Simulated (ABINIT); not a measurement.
In2S3 (R-3c), treated twice.

Symmetry: R-3c, No. 167, trigonal system. Conventional cell: a = 6.561 Å, b = 6.561 Å, c = 17.570 Å, α = 90.00°, β = 90.00°, γ = 120.00°. In has 6 S at 2.51 to 2.75 Å nearest. Nearest to S lie 4 In at 2.51 to 2.75 Å. Farther neighbours and most contacts between anions are not listed.

```
In S
1.0
     3.28050    1.89400    5.85667
    -3.28050    1.89400    5.85667
     0.00000   -3.78800    5.85667
In S
4 6
Direct
  0.35500 0.35500 0.35500
  0.14500 0.14500 0.14500
  0.64500 0.64500 0.64500
  0.85500 0.85500 0.85500
  0.56000 0.94000 0.25000
  0.25000 0.56000 0.94000
  0.94000 0.25000 0.56000
  0.44000 0.06000 0.75000
  0.75000 0.44000 0.06000
  0.06000 0.75000 0.44000
```

The cell and positions come from the Crystallography Open Database and are kept as given unless a step says otherwise.

The first (ABINIT, G0W0 on PBEsol, norm-conserving files, 2×2×2 mesh, 115 bands, screening to 37.6 eV, Godby-Needs plasmon pole) moved the gap on the mesh from 0.62 eV to 1.67 eV.

**Question.** What gap does the second give (ABINIT, G0W0 on PBEsol, norm-conserving files, 2×2×2 mesh, 507 bands, screening to 149.7 eV, Godby-Needs plasmon pole)?

1.54 eV, that is −0.13 eV from the first. More bands and a higher cutoff deepen the correlation part, unequally for the two edges.

A denser mesh or path gives a starting gap of 0.47 eV: the GW mesh misses a band edge, so its gaps are not the fundamental one.

The 2×2×2 mesh is coarse for this cell, which bears on the long-range parts of exchange and screening.

Wall times in the study that this comes from, which may hold more runs than are used here (ABINIT, PBEsol, In2S3, 10 atoms, cutoff 33 Ha), all on 4 MPI ranks of Arm Neoverse V2, shared host:

| run | k-mesh | bands | screening cutoff | frequencies | wall time |
| --- | --- | --- | --- | --- | --- |
| SCF | 4×4×4 | – | – | – | 3.9 min |
| states at fixed density | 2×2×2 | 557 | – | – | 9.4 min |
| screening | 2×2×2 | 115 | 1.4 Ha | plasmon pole | 80 s |
| G0W0 self-energy | 2×2×2 | 115 | 1.4 Ha | plasmon pole | 14 s |
| screening | 2×2×2 | 507 | 5.5 Ha | plasmon pole | 14 min |
| G0W0 self-energy | 2×2×2 | 507 | 5.5 Ha | plasmon pole | 6.1 min |

Each time is that of one step. Some steps read the files of earlier runs, which need not all be listed here.

[Paths, hosts, dates, memory and timing lines, banners, echoed tables and standing remarks are left out of the program output.]

[Logs are printed without paths, hosts, clocks, repeated set-up lines and the standing remarks that a program may print on its own settings, such as how far it seeks lower states.]

[Runs of the session that timed out or met a known fault of the program may be left out.]

[Hosts, paths, dates, database ids (printed as entryN), source tags and the programs' standing remarks are cut or masked in the printed files.]

[G0W0 gaps are taken among the corrected bands and points alone; a level outside them can change the order at an edge.]

[Where the unnamed code stands beside ABINIT at settings called matched, ABINIT's density can come from a denser mesh and the files from another edition; pairs whose starting gaps differed by over 0.03 eV were left out, so agreement reads better than it is.]
